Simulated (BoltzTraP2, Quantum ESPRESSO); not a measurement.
# Carriers in NiO2, part 7 of 7

Aim: where do the bands of NiO2 have their extrema, how heavy are electrons and holes, and what Seebeck coefficient follows?

Quantum ESPRESSO 7.5; DFT PBEsol, scalar-relativistic, plane waves, PseudoDojo norm-conserving pseudopotentials.

So far. Step 9 (Effective masses): The refined gap is 0.889 eV, 43 meV under the value on the ground-state mesh, which misses an extremum. Step 10 (Transport from the interpolated bands): The thermal density-of-states mass of electrons, 3.9 mₑ, agrees with 3.7 mₑ from the curvature and the valley count.

### 11. BoltzTraP2

BoltzTraP2 reads the same dense bands, as an independent check.

This step: DFT PBEsol, scalar-relativistic, plane waves, PseudoDojo norm-conserving pseudopotentials; rigid bands, constant relaxation time (BoltzTraP2 26.3.1).

Started as:

```sh
$ btp2 -vv -n 4 interpolate -m 5 -e -0.1 -E 0.1 x.save
$ btp2 -vv -n 4 integrate interpolation.bt2 300:801:250
```

Numbers of over 12 decimals in the logs are rounded to 6 here.

The program printed:

```text
[... loader messages cut ...]
INFO    │ successfully loaded a Quantum ESPRESSO calculation
INFO    │ Fermi energy: 0.259370
INFO    │ Number of independent second-order linear response tensors: 2
INFO    │ Nvalence (before BANDANA) = 30
INFO    │ BANDANA output
INFO    │ 9 0.096048 0.179959 True
INFO    │ 10 0.112049 0.179959 True
INFO    │ 11 0.145262 0.214046 True
INFO    │ 12 0.192012 0.228496 True
INFO    │ 13 0.196985 0.241885 True
INFO    │ 14 0.219411 0.259370 True
INFO    │ 15 0.292555 0.341346 True
INFO    │ 16 0.307739 0.341346 True
INFO    │ Nvalence (after BANDANA chops off low and high lying bands) = 12.0
INFO    │ there are 266 irreducible k points in the input
INFO    │ 1330 irreducible k points have been requested
INFO    │ 12 unique rotations
INFO    │ 15960 total k points in the sphere
INFO    │ 1433 irreducible k points have been generated
INFO    │ the interpolation took 0.179 s
INFO    │ about to save the results to <dir>
INFO    │ saving the results took 0.053 s
INFO    │ successfully loaded a BT2 calculation
INFO    │ Fermi energy: 0.259370
INFO    │ sucessfully loaded interpolation.bt2
INFO    │ rebuilding the bands took 0.182 s
INFO    │ computing the DOS took 0.115 s
INFO    │ smoothing the DOS took 0.000497 s
INFO    │ Temperatures: [300. 550. 800.]
INFO    │ Fermi level from DFT: 0.259370
INFO    │ Refined Fermi level: 0.275896
INFO    │ Intrinsic chemical potential for each T: [0.27589642 0.27589642 0.27589642]
INFO    │ Chemical potentials: [0.11915689 0.11963114 0.12010539 0.12057964 0.12105389 0.12152814
INFO    │  ...
INFO    │ computing the FD moments took 0.0931 s
INFO    │ trace output file: interpolation.trace
INFO    │ conductivity/seebeck output file: interpolation.condtens
INFO    │ Hall coefficient output file: interpolation.halltens
INFO    │ JSON output file: interpolation.btj
```

The job ended after 3.4 s (4 threads of Arm Neoverse V2, shared host; peak memory 0.26 GiB).

Resolved: 1.6 or more steps of the interpolation mesh to the thermal or Fermi wavevector, and some 400 points in the thermal shell; interpolated between the rows of .condtens and .halltens to the stated doping; y agrees with x. Transport, by row:

```
T (K)  doping (cm^-3, + holes)  mu - E_VBM (eV)  S x (uV/K)  S z (uV/K)  sigma/tau x (1/(Ω m s))  sigma/tau z (1/(Ω m s))  kappa_e/tau x (W/(m K s))  kappa_e/tau z (W/(m K s))  R_H xyz, B along z (cm³/C)  resolved by the mesh
  300                 -1.00e21            0.969      -110.4      -105.8                  2.80e19                  1.30e19                    1.72e14                    8.13e13                    -0.00487                    no
  300                 -3.00e20           0.9126      -192.7      -185.2                  8.86e18                  4.35e18                    5.11e13                    2.42e13                     -0.0166                    no
  300                 -1.00e20           0.8759      -279.1      -272.5                  3.00e18                  1.49e18                    1.68e13                    7.92e12                     -0.0502                    no
  300                 -3.00e19           0.8417      -379.8      -373.5                  9.04e17                  4.51e17                    5.00e12                    2.36e12                      -0.168                    no
  300                 -1.00e19           0.8124      -473.5      -467.4                  3.02e17                  1.51e17                    1.66e12                    7.84e11                      -0.506                    no
  300                 -1.00e18           0.7524      -671.5      -665.4                  3.02e16                  1.51e16                    1.66e11                    7.81e10                       -5.07                    no
  300                  1.00e18           0.1786       758.5       765.9                  7.73e15                  5.96e15                    3.57e10                    2.55e10                        2.43                   yes
  300                  1.00e19           0.1189       560.2       567.5                  7.73e16                  5.96e16                    3.60e11                    2.56e11                       0.244                   yes
  300                  3.00e19           0.0902       465.7       472.7                  2.32e17                  1.79e17                    1.08e12                    7.71e11                      0.0817                   yes
  300                  1.00e20           0.0581       362.2       368.7                  7.72e17                  5.98e17                    3.64e12                    2.60e12                       0.025                   yes
  300                  3.00e20           0.0268       268.3       273.4                  2.31e18                  1.81e18                    1.12e13                    8.03e12                     0.00879                   yes
  300                  1.00e21          -0.0152       168.1         169                  7.59e18                  6.08e18                    4.01e13                    2.93e13                     0.00317                   yes
  550                 -1.00e21           0.9426      -177.5      -168.1                  2.50e19                  1.14e19                    2.59e14                    1.08e14                    -0.00484                    no
  550                 -3.00e20           0.8686      -269.8      -260.4                  7.91e18                  3.70e18                    7.85e13                    3.36e13                     -0.0164                   yes
  550                 -1.00e20           0.8113        -361      -351.6                  2.68e18                  1.26e18                    2.62e13                    1.13e13                     -0.0495                   yes
  550                 -3.00e19           0.7524      -463.4        -454                  8.07e17                  3.82e17                    7.85e12                    3.39e12                      -0.165                   yes
  550                 -1.00e19           0.6997      -557.7      -548.3                  2.69e17                  1.28e17                    2.63e12                    1.14e12                      -0.496                   yes
  550                 -1.00e18           0.5907      -751.3      -739.5                  2.72e16                  1.29e16                    3.79e11                    2.03e11                       -4.91                   yes
  550                  1.00e18           0.3547       769.8       778.3                  7.93e15                  6.04e15                    4.66e11                    2.27e11                        3.19                   yes
  550                  1.00e19           0.2458       619.6       609.9                  7.69e16                  5.91e16                    7.26e11                    4.10e11                        0.38                   yes
  550                  3.00e19           0.1934       525.4       515.4                  2.31e17                  1.77e17                    2.08e12                    1.18e12                       0.127                   yes
  550                  1.00e20           0.1354       421.8       411.6                  7.69e17                  5.91e17                    6.94e12                    3.95e12                      0.0385                   yes
  550                  3.00e20           0.0806       327.6       316.4                  2.31e18                  1.77e18                    2.11e13                    1.20e13                      0.0131                   yes
  550                  1.00e21           0.0134       225.5       211.4                  7.69e18                  5.88e18                    7.37e13                    4.13e13                     0.00425                   yes
  800                 -1.00e21           0.9004      -225.3      -209.7                  2.18e19                  9.56e18                    2.92e14                    1.06e14                    -0.00475                   yes
  800                 -3.00e20           0.8056      -322.3      -307.5                  6.84e18                  3.05e18                    9.03e13                    3.34e13                     -0.0162                   yes
  800                 -1.00e20           0.7263      -414.5      -399.8                  2.31e18                  1.04e18                    3.12e13                    1.19e13                     -0.0487                   yes
  800                 -3.00e19           0.6426      -513.3      -496.7                  7.03e17                  3.17e17                    1.25e13                    5.64e12                      -0.161                   yes
  800                 -1.00e19           0.5704        -576      -545.6                  2.53e17                  1.15e17                    1.24e13                    7.31e12                      -0.437                   yes
  800                 -1.00e18           0.4893      -435.8      -316.5                  9.37e16                  4.66e16                    2.60e13                    1.55e13                      -0.925                    no
  800                  1.00e18           0.4604        -237       -80.6                  7.63e16                  4.11e16                    3.14e13                    1.75e13                       -0.83                    no
  800                  1.00e19           0.3793       416.2       470.7                  9.87e16                  6.60e16                    2.49e13                    1.12e13                       0.102                   yes
  800                  3.00e19           0.3072       529.6       515.2                  2.41e17                  1.69e17                    1.29e13                    5.54e12                       0.128                   yes
  800                  1.00e20           0.2238       458.1       431.5                  7.80e17                  5.52e17                    1.37e13                    5.83e12                      0.0437                   yes
  800                  3.00e20           0.1454       366.6       338.2                  2.34e18                  1.65e18                    3.35e13                    1.42e13                      0.0149                   yes
  800                  1.00e21           0.0529       264.4       233.1                  7.80e18                  5.42e18                    1.12e14                    4.69e13                     0.00462                   yes
```

Where its mesh resolves the carriers it lies within 1 µV/K of the own sums, in the mean over directions.

### 12. Summary of results

```
gap                                                      : 0.889 eV, indirect
valence-band maximum                                     : k = (0, 0.12, -0.48)
conduction-band minimum                                  : k = (0, 0.28, -0.3)
electron masses (mₑ)                                     : 0.576, 1.5, 1.59
electron valleys                                         : 6
hole valleys                                             : 6
hole masses along [100], from the top branch down (mₑ)   : 
hole masses along [001], from the top branch down (mₑ)   : 4.66
Seebeck coefficient at 300 K, n-type 1e19 cm⁻³ (x, y, z) : -472, -472, -468 µV/K
Seebeck coefficient at 300 K, p-type 1e19 cm⁻³ (x, y, z) : 562, 562, 565 µV/K
```

**Reading.** NiO2 has an indirect gap of 0.89 eV at this level, from k = (0, 0.12, -0.48) to k = (0, 0.28, -0.3), with conductivity masses of 0.99 mₑ (from the curvature) for electrons and 3.9 mₑ (thermal average) for holes. The conduction valley is anisotropic: its heaviest mass is 2.8 times its lightest. At 1e20 cm⁻³ and 300 K the power factor over τ is larger for electrons, by a factor of 2.0; equal relaxation times are assumed, which favours heavy bands. At low doping and high temperature, carriers excited across this gap cut the Seebeck coefficient and raise the Lorenz number. BoltzTraP2 and the finer own interpolation differ by 0 µV/K in the median over 6 shared points, 1 at most. Between 1e17 and 1e18 cm⁻³ the Seebeck coefficient of holes falls by 198 µV/K, the (k/e) ln 10 = 198 µV/K a decade of a non-degenerate gas. At 300 K and 1e18 cm⁻³ the holes give a Lorenz number of 1.48e-8 V²/K², against 1.86e-8 for one parabolic band: bands that are flat along one direction or narrow against kT pull it down (1.49e-8 in two dimensions). Semilocal functionals usually give gaps that are too small, and light masses that are too light along with them. The run has no spin, although the cell holds d or f elements that can carry moments.

[Launcher and loader lines and one remark on files are left out of these logs.]

[Logs are printed without paths, hosts, clocks, repeated set-up lines and the standing remarks that a program may print on its own settings, such as how far it seeks lower states.]

[Hosts, paths, dates, database ids (printed as entryN), source tags and the programs' standing remarks are cut or masked in the printed files.]
